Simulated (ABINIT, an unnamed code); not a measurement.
# Excitons of TaAgO3 (Pm-3m): kernels and approximations, part 2 of 3

Aim: the absorption spectrum of TaAgO3 (Pm-3m) with electron-hole interaction, and what each part of the kernel does.

ABINIT 10.8.3.22 (patched build) and the unnamed code; PBEsol and many-body steps on it, plane waves. Known limits of the many-body steps: not at the basis limit; d shell near the gap, gap tends to lie low; no spin-orbit coupling; coarse k mesh; bindings not settled in the k mesh.

So far. Step 4 (Self-energy, 2×2×2 mesh, 56 bands, screening to 98 eV): The gap on the mesh goes from 1.59 eV to 2.34 eV, a correction of +0.76 eV. Step 5 (Excitons): The lowest state lies at 2.529 eV, 0.399 eV under the direct gap.

## (6) Triplet (no exchange term)

Level of this step: Bethe-Salpeter equation on PBEsol with a scissors shift, plane waves, norm-conserving pseudopotentials (ABINIT).

File run.abi:

```
acell 3*1.0 Angstrom
rprim 
  3.999370000000 0.000000000000 0.000000000000
  0.000000000000 3.999370000000 0.000000000000
  0.000000000000 0.000000000000 3.999370000000
ntypat 3
znucl 73 47 8
natom 5
typat 1 2 3 3 3
xred 
  0.000000000000 0.000000000000 0.000000000000
  0.500000000000 0.500000000000 0.500000000000
  0.000000000000 0.000000000000 0.500000000000
  0.000000000000 0.500000000000 0.000000000000
  0.500000000000 0.000000000000 0.000000000000
pp_dirpath "pseudos"
pseudos "Ta.upf, Ag.upf, O.upf"
ecut 37
ngkpt 2 2 2
nshiftk 1
shiftk 0 0 0
kptopt 1
chksymbreak 0
istwfk *1
occopt 1
irdwfk 1
optdriver 99
bs_calctype 1
mbpt_sciss 0.757 eV
bs_loband 15
nband 29
bs_exchange_term 0
bs_coulomb_term 11
bs_coupling 0
bs_algorithm 1
bs_freq_mesh 0 7 0.05 eV
zcut 0.15 eV
ecuteps 3.6
ecutwfn 18.5
inclvkb 2
irdscr 1
indata_prefix "in"
outdata_prefix "out"
tmpdata_prefix "tmp"
```

Launch:

```
abinit run.abi > log
```

Numbers of over 12 decimals in the logs are rounded to 6 here.

The program printed:

```text
.Version 10.8.3.22 of ABINIT. v10.8.2 released Aug 2026.

 Symmetries : space group Pm -3 m (#221); Bravais cP (primitive cubic)
[... echo of the input left out ...]
== DATASET  1 ==================================================================
-   mpi_nproc: 1, omp_nthreads: -1 (-1 if OMP is not activated)

--- !DatasetInfo
iteration_state: {dtset: 1, }
dimensions: {natom: 5, nkpt: 4, mband: 29, nsppol: 1, nspinor: 1, nspden: 1, mpw: 1654, }
cutoff_energies: {ecut:  18.5, pawecutdg:  -1.0, }
electrons: {nelect:   5.00000000E+01, charge:   0.00000000E+00, occopt:   1.00000000E+00, tsmear:   1.00000000E-02, }

 Exciton: Calculation of dielectric properties by solving the Bethe-Salpeter equation
 in frequency domain and reciprocal space on a transitions basis set.
 Based on a program developed by L. Reining, V. Olevano, F. Sottile,
 S. Albrecht, and G. Onida. Incorporated in ABINIT by M. Giantomassi.

.Using double precision arithmetic ; gwpc =  8

[... cell and pseudopotentials left out ...]
--------------------------------------------------------------------------------

 ==== K-mesh for the wavefunctions ====
 Number of points in the irreducible wedge :     4
[... list of points left out ...]
 Together with 48 symmetry operations and time-reversal symmetry
 yields     8 points in the full Brillouin Zone.

 ==== Q-mesh for the screening function ====
 Number of points in the irreducible wedge :     4
[... list of points left out ...]
 Together with 48 symmetry operations and time-reversal symmetry
 yields     8 points in the full Brillouin Zone.

 vcoul_init : cutoff-mode = AUXILIARY_FUNCTION
 q-points for optical limit:   1
     1)      0.000010    0.000020    0.000030
 setmesh: FFT mesh size selected  =    24x   24x   24
[...]
average of density, n =  0.115698
 r_s =    1.2731
 omega_plasma =   32.8109 [eV]

. Writing resonant excitonic Hamiltonian on file out_BSR; file size=   0.00 [Gb].
 Direct diagonalization of the resonant excitonic Hamiltonian, Matrix size= 352
. Using LAPACK sequential version.
 Excitonic eigenvalues in eV up to n=   32
   2.49268   2.49346   2.49556   2.52482   2.52690   2.52769   2.58715   2.58754
   2.61390   3.09351   3.10315   3.10327   3.10334   3.10719   3.12033   3.14594
   3.14595   3.34315   3.34317   3.34321   3.43249   3.43290   3.43385   3.43636
   3.43782   3.43867   3.60936   3.60938   3.61388   3.80018   3.80022   3.82573

 First excitonic eigenvalue=    2.49 [eV]
 Last  excitonic eigenvalue=   11.42 [eV]

 GW  direct gap       2.93  0.00 [eV]
 EXC direct gap       2.49  0.00 [eV]
 EXC binding energy   0.44  0.00 [eV]

 Excitonic eigenvalues up to the GW energy gap [eV]
  1 (  2.49  0.00)
  2 (  2.49  0.00)
  3 (  2.50  0.00)
[...]
8 (  2.59  0.00)
  9 (  2.61  0.00)

 Macroscopic dielectric function:
 omega [eV] <KS_RPA_nlf>  <GW_RPA_nlf>  <BSE>
   0.0000   8.5811   0.0000   6.9959   0.0000   8.3786   0.0000
   0.0500   8.5837   0.0156   6.9971   0.0071   8.3808   0.0133
   0.1000   8.5913   0.0312   7.0006   0.0142   8.3873   0.0266
[...]
0.4000   8.7487   0.1313   7.0721   0.0585   8.5212   0.1107
   0.4500   8.7948   0.1499   7.0927   0.0663   8.5601   0.1260

 Writing KS-RPA macroscopic dielectric function without local fields to file: out_RPA_NLF_MDF
 Writing GW-RPA macroscopic dielectric function without local fields to file: out_GW_NLF_MDF
 Writing EXC Macroscopic dielectric function to file: out_EXC_MDF

== END DATASET(S) ==============================================================
================================================================================

 -outvars: echo values of variables after computation  --------
           etotal      0.0000000000E+00
            nband          29
             nkpt           4
          spgroup         221
 [... the other variables as echoed above ...]

 Calculation completed.
```

The lowest triplet lies at 2.493 eV; without spin-orbit coupling triplets are dark, so no spectrum is read.

## (7) Beyond Tamm-Dancoff

run.abi: that of step 6 with these lines changed.

```diff
@@ -31,5 +31,5 @@
 nband 29
-bs_exchange_term 0
+bs_exchange_term 1
 bs_coulomb_term 11
-bs_coupling 0
+bs_coupling 1
 bs_algorithm 1
```

Launch:

```
abinit run.abi > log
```

The program printed:

```text
.Version 10.8.3.22 of ABINIT. v10.8.2 released Aug 2026.

 Symmetries : space group Pm -3 m (#221); Bravais cP (primitive cubic)
[... echo of the input left out ...]
== DATASET  1 ==================================================================
-   mpi_nproc: 1, omp_nthreads: -1 (-1 if OMP is not activated)

--- !DatasetInfo
iteration_state: {dtset: 1, }
dimensions: {natom: 5, nkpt: 4, mband: 29, nsppol: 1, nspinor: 1, nspden: 1, mpw: 1654, }
cutoff_energies: {ecut:  18.5, pawecutdg:  -1.0, }
electrons: {nelect:   5.00000000E+01, charge:   0.00000000E+00, occopt:   1.00000000E+00, tsmear:   1.00000000E-02, }

 Exciton: Calculation of dielectric properties by solving the Bethe-Salpeter equation
 in frequency domain and reciprocal space on a transitions basis set.
 Based on a program developed by L. Reining, V. Olevano, F. Sottile,
 S. Albrecht, and G. Onida. Incorporated in ABINIT by M. Giantomassi.

.Using double precision arithmetic ; gwpc =  8

[... cell and pseudopotentials left out ...]
--------------------------------------------------------------------------------

 ==== K-mesh for the wavefunctions ====
 Number of points in the irreducible wedge :     4
[... list of points left out ...]
 Together with 48 symmetry operations and time-reversal symmetry
 yields     8 points in the full Brillouin Zone.

 ==== Q-mesh for the screening function ====
 Number of points in the irreducible wedge :     4
[... list of points left out ...]
 Together with 48 symmetry operations and time-reversal symmetry
 yields     8 points in the full Brillouin Zone.

 vcoul_init : cutoff-mode = AUXILIARY_FUNCTION
 q-points for optical limit:   1
     1)      0.000010    0.000020    0.000030
 setmesh: FFT mesh size selected  =    24x   24x   24
[...]
q = (  0.000000  0.000000  1.202848) [r.l.u.]
 q = (  1.202848  0.000000  0.000000) [r.l.u.]
 q = (  0.000000  1.202848  0.000000) [r.l.u.]
 q = (  0.000000  0.000000  1.202848) [r.l.u.]
 Number of electrons calculated from density =   49.9454; Expected =   50.0000
 average of density, n =  0.115698
 r_s =    1.2731
 omega_plasma =   32.8109 [eV]

. Writing resonant excitonic Hamiltonian on file out_BSR; file size=   0.00 [Gb].
. Writing coupling excitonic Hamiltonian on file out_BSC; file size=   0.00 [Gb].
. Direct diagonalization of the full excitonic Hamiltonian, Matrix size= 704
. Using LAPACK sequential version to solve FHv = ev with H positive definite.
 First excitonic eigenvalue:    2.53 [eV].
 Last  excitonic eigenvalue:   12.42 [eV].

 GW  direct gap       2.93  0.00 [eV]
 EXC direct gap       2.53  0.00 [eV]
 EXC binding energy   0.40  0.00 [eV]

 Excitonic eigenvalues up to the GW energy gap [eV]
353 (  2.53  0.00)
354 (  2.53  0.00)
355 (  2.53  0.00)
[...]
360 (  2.59  0.00)
361 (  2.61  0.00)

 Macroscopic dielectric function:
 omega [eV] <KS_RPA_nlf>  <GW_RPA_nlf>  <BSE>
   0.0000   8.5811   0.0000   6.9959   0.0000   8.0247   0.0000
   0.0500   8.5837   0.0156   6.9971   0.0071   8.0267   0.0120
   0.1000   8.5913   0.0312   7.0006   0.0142   8.0326   0.0239
[...]
0.4000   8.7487   0.1313   7.0721   0.0585   8.1532   0.0996
   0.4500   8.7948   0.1499   7.0927   0.0663   8.1883   0.1134

 Writing KS-RPA macroscopic dielectric function without local fields to file: out_RPA_NLF_MDF
 Writing GW-RPA macroscopic dielectric function without local fields to file: out_GW_NLF_MDF
 Writing EXC Macroscopic dielectric function to file: out_EXC_MDF

== END DATASET(S) ==============================================================
================================================================================

 -outvars: echo values of variables after computation  --------
           etotal      0.0000000000E+00
            nband          29
             nkpt           4
          spgroup         221
 [... the other variables as echoed above ...]

 Calculation completed.
```

This step gave:

* direct gap of the transition levels: 2.928 eV
* transitions in the window: 352
* lowest state: 2.53 eV
* binding of the lowest state below the direct gap: 0.3984 eV
* Coulomb term of one mesh cell: 0.4367 eV

The binding is 0.91 times the screened Coulomb term of one mesh cell (0.44 eV), so it is not shown settled.

The lowest state lies at 2.530 eV, 0.398 eV under the direct gap.

## (8) RPA with local fields (no direct term)

run.abi: that of step 7 with these lines changed.

```diff
@@ -29,9 +29,9 @@
 mbpt_sciss 0.757 eV
-bs_loband 15
-nband 29
+bs_loband 12
+nband 31
 bs_exchange_term 1
-bs_coulomb_term 11
-bs_coupling 1
-bs_algorithm 1
-bs_freq_mesh 0 7 0.05 eV
+bs_coulomb_term 0
+bs_coupling 0
+bs_algorithm 2
+bs_freq_mesh 0 9 0.05 eV
 zcut 0.15 eV
@@ -41,2 +41,4 @@
 irdscr 1
+bs_haydock_niter 300
+bs_haydock_tol -0.02 0
 indata_prefix "in"
```

Launch:

```
abinit run.abi > log
```

The program printed:

```text
.Version 10.8.3.22 of ABINIT. v10.8.2 released Aug 2026.

 Symmetries : space group Pm -3 m (#221); Bravais cP (primitive cubic)
[... echo of the input left out ...]
== DATASET  1 ==================================================================
-   mpi_nproc: 1, omp_nthreads: -1 (-1 if OMP is not activated)

--- !DatasetInfo
iteration_state: {dtset: 1, }
dimensions: {natom: 5, nkpt: 4, mband: 31, nsppol: 1, nspinor: 1, nspden: 1, mpw: 1654, }
cutoff_energies: {ecut:  18.5, pawecutdg:  -1.0, }
[...]
0.0500  10.9939   0.0163   9.1746   0.0076   8.9708   0.0071
   0.1000  11.0019   0.0327   9.1784   0.0153   8.9743   0.0143
[...]
0.4000  11.1670   0.1374   9.2554   0.0629   9.0462   0.0587
   0.4500  11.2152   0.1568   9.2775   0.0713   9.0669   0.0665

== END DATASET(S) ==============================================================
================================================================================

 -outvars: echo values of variables after computation  --------
           etotal      0.0000000000E+00
            nband          31
             nkpt           4
          spgroup         221
 [... the other variables as echoed above ...]

 Calculation completed.
```

This step gave:

```yaml
direct_gap_of_the_transition_levels: 2.928 eV
transitions_in_the_window: 672
```

## (9) Dielectric constant by perturbation theory

This step: unnamed code; DFT, PBEsol, linear response to an electric field, plane waves, PAW.

The response to a uniform field gives ε∞, a yardstick for the screening that GW builds on its mesh.

File input.yaml:

```yaml
crystal:
  lattice:
    - [3.99937, 0.0, 0.0]
    - [0.0, 3.99937, 0.0]
    - [0.0, 0.0, 3.99937]
  atoms:
    - { symbol: Ta, position: [0.0, 0.0, 0.0] }
    - { symbol: Ag, position: [0.5, 0.5, 0.5] }
    - { symbol: O, position: [0.0, 0.0, 0.5] }
    - { symbol: O, position: [0.0, 0.5, 0.0] }
    - { symbol: O, position: [0.5, 0.0, 0.0] }
kpoints:
  mp_grid: { grid: [6, 6, 6] }
hamiltonian:
  xc: pbesol
scf:
  occupations: { method: fixed }
dielectric: {}
```

Launch:

```
dft run input.yaml --threads 1 --pin off --max-ram 1382MiB --backend cpu --events-out ev --progress --plain --runs-dir out
```

The program printed:

```text
Engine: dft, aarch64-unknown-linux-gnu
Pseudopotentials: kind: paw
Pseudopotential: Ta, paw, valence charge 13, recommended cutoff 420 eV (normal), Ta.paw
Pseudopotential: Ag, paw, valence charge 19, recommended cutoff 420 eV (normal), Ag.paw
Pseudopotential: O, paw, valence charge 6, recommended cutoff 420 eV (normal), O.paw
Functional definition: PBEsol
  exchange = pbesol_x
  correlation = pbesol_c
[...]
site 2:
[...]
site 3:
[...]
0.00000   -0.00000   -1.83596
    site 4:
        -6.78886   -0.00000    0.00000
        -0.00000   -1.83596    0.00000
        -0.00000   -0.00000   -1.83596
  Z* charge neutrality: 1.940e-2 e pre-enforcement
  solved inside a basis spanned on kpoints, on 6×6×6 k-points, its susceptibility summed on 10×10×10: ε∞ is read to err by 2.9e-2, Z* by 4.8e-2 e (field_mesh: kpoints solves on kpoints); Z* is corrected for what the basis lacks
[key lines of the parts left out:]
SCF converged after 9 iterations
Free energy (F): -19013.482229 eV
Fermi energy:    10.385781 eV
```

Wall time 52 s (1 thread); peak memory 0.58 GiB.

The field response gives a mean ε∞ of 6.75, which the model screening below takes as its input.

## (10) Model screening

This step: ABINIT 10.8.3.22 (patched build); Bethe-Salpeter equation on PBEsol with a scissors shift, plane waves, norm-conserving pseudopotentials.

run.abi: that of step 8 with these lines changed.

```diff
@@ -32,3 +32,3 @@
 bs_exchange_term 1
-bs_coulomb_term 0
+bs_coulomb_term 21
 bs_coupling 0
@@ -40,3 +40,4 @@
 inclvkb 2
-irdscr 1
+mdf_epsinf 6.75
+irdden 1
 bs_haydock_niter 300
```

Launch:

```
abinit run.abi > log
```

The program printed:

```text
.Version 10.8.3.22 of ABINIT. v10.8.2 released Aug 2026.

 Symmetries : space group Pm -3 m (#221); Bravais cP (primitive cubic)
[... echo of the input left out ...]
== DATASET  1 ==================================================================
-   mpi_nproc: 1, omp_nthreads: -1 (-1 if OMP is not activated)

--- !DatasetInfo
iteration_state: {dtset: 1, }
dimensions: {natom: 5, nkpt: 4, mband: 31, nsppol: 1, nspinor: 1, nspden: 1, mpw: 1654, }
cutoff_energies: {ecut:  18.5, pawecutdg:  -1.0, }
[...]
0.0500  10.9939   0.0163   9.1746   0.0076  11.3048   0.0165
   0.1000  11.0019   0.0327   9.1784   0.0153  11.3129   0.0330
[...]
0.4000  11.1670   0.1374   9.2554   0.0629  11.4792   0.1381
   0.4500  11.2152   0.1568   9.2775   0.0713  11.5277   0.1574

== END DATASET(S) ==============================================================
================================================================================

 -outvars: echo values of variables after computation  --------
           etotal      0.0000000000E+00
            nband          31
             nkpt           4
          spgroup         221
 [... the other variables as echoed above ...]

 Calculation completed.
```

This step gave:

```yaml
direct_gap_of_the_transition_levels: 2.928 eV
transitions_in_the_window: 672
coulomb_term_of_one_mesh_cell: 0.7576 eV
```

The ε₂ has structure finer than the step of the table below, so its rows give means over 0.2 eV, whole bins alone (the curve runs from 0 to 9 eV). Peaks (eV: height): BSE 2.30: 27.7, 2.85: 17.0, 3.60: 16.5, 5.30: 10.9, 6.25: 9.98, 7.25: 26.1; no electron-hole interaction 2.95: 22.3, 3.45: 14.6, 4.30: 22.7, 6.00: 9.61, 6.95: 9.06, 8.25: 15.2, 8.70: 15.9; Kohn-Sham, no shift 2.15: 22.2, 2.70: 14.6, 3.50: 22.6, 5.25: 9.54, 6.20: 9.00, 7.50: 15.2, 7.95: 15.9.

Mean over the three Cartesian directions of q; broadening 0.15 eV; transition window only. Limits: finite bands, cutoff and mesh; d shell near the gap, gap tends to lie low; no spin-orbit coupling; coarse k mesh; exciton not shown settled in the k mesh. Table of ε₂ by photon energy; means over each step:

| photon energy (eV) | BSE | no electron-hole interaction | Kohn-Sham, no shift |
| --- | --- | --- | --- |
| 0.2 | 0.0668 | 0.0308 | 0.0663 |
| 0.4 | 0.139 | 0.0630 | 0.138 |
| 0.6 | 0.221 | 0.0980 | 0.222 |
| 0.8 | 0.324 | 0.138 | 0.327 |
| 1.0 | 0.462 | 0.185 | 0.472 |
| 1.2 | 0.660 | 0.242 | 0.690 |
| 1.4 | 0.978 | 0.317 | 1.06 |
| 1.6 | 1.56 | 0.419 | 1.80 |
| 1.8 | 2.84 | 0.568 | 3.73 |
| 2.0 | 6.76 | 0.802 | 10.9 |
| 2.2 | 20.3 | 1.22 | 19.7 |
| 2.4 | 19.5 | 2.10 | 10.1 |
| 2.6 | 10.8 | 4.58 | 11.3 |
| 2.8 | 15.5 | 13.9 | 11.4 |
| 3.0 | 10.9 | 18.2 | 7.28 |
| 3.2 | 12.3 | 9.24 | 12.4 |
| 3.4 | 14.3 | 12.5 | 18.6 |
| 3.6 | 15.3 | 9.99 | 18.2 |
| 3.8 | 8.33 | 7.63 | 6.67 |
| 4.0 | 3.36 | 14.1 | 3.05 |
| 4.2 | 2.09 | 19.9 | 2.10 |
| 4.4 | 1.86 | 15.4 | 2.16 |
| 4.6 | 2.56 | 5.43 | 3.77 |
| 4.8 | 5.07 | 2.74 | 5.78 |
| 5.0 | 6.30 | 2.04 | 5.60 |
| 5.2 | 8.67 | 2.34 | 8.51 |
| 5.4 | 7.81 | 4.33 | 5.29 |
| 5.6 | 3.30 | 5.87 | 2.48 |
| 5.8 | 2.58 | 5.90 | 2.38 |
| 6.0 | 4.21 | 8.63 | 4.59 |
| 6.2 | 8.87 | 4.31 | 8.03 |
| 6.4 | 6.10 | 2.32 | 4.11 |
| 6.6 | 4.73 | 2.60 | 2.72 |
| 6.8 | 5.28 | 5.59 | 3.19 |
| 7.0 | 10.2 | 7.56 | 4.85 |
| 7.2 | 22.2 | 3.54 | 5.75 |
| 7.4 | 17.5 | 2.68 | 12.2 |
| 7.6 | 8.68 | 3.60 | 12.3 |
| 7.8 | 5.66 | 4.91 | 10.8 |
| 8.0 | 6.20 | 6.65 | 14.0 |
| 8.2 | 4.20 | 13.5 | 7.63 |
| 8.4 | 3.29 | 11.1 | 4.52 |
| 8.6 | 2.87 | 12.1 | 3.32 |
| 8.8 | 2.47 | 12.8 | 2.84 |

(Part 2 of 3 ends here.)

[Paths, hosts, dates, memory and timing lines, banners, echoed tables and standing remarks are left out of the program output.]

[Logs are printed without paths, hosts, clocks, repeated set-up lines and the standing remarks that a program may print on its own settings, such as how far it seeks lower states.]

[Runs of the session that timed out or met a known fault of the program may be left out.]

[Hosts, paths, dates, database ids (printed as entryN), source tags and the programs' standing remarks are cut or masked in the printed files.]

[G0W0 gaps are taken among the corrected bands and points alone; a level outside them can change the order at an edge.]

[Where the unnamed code stands beside ABINIT at settings called matched, ABINIT's density can come from a denser mesh and the files from another edition; pairs whose starting gaps differed by over 0.03 eV were left out, so agreement reads better than it is.]
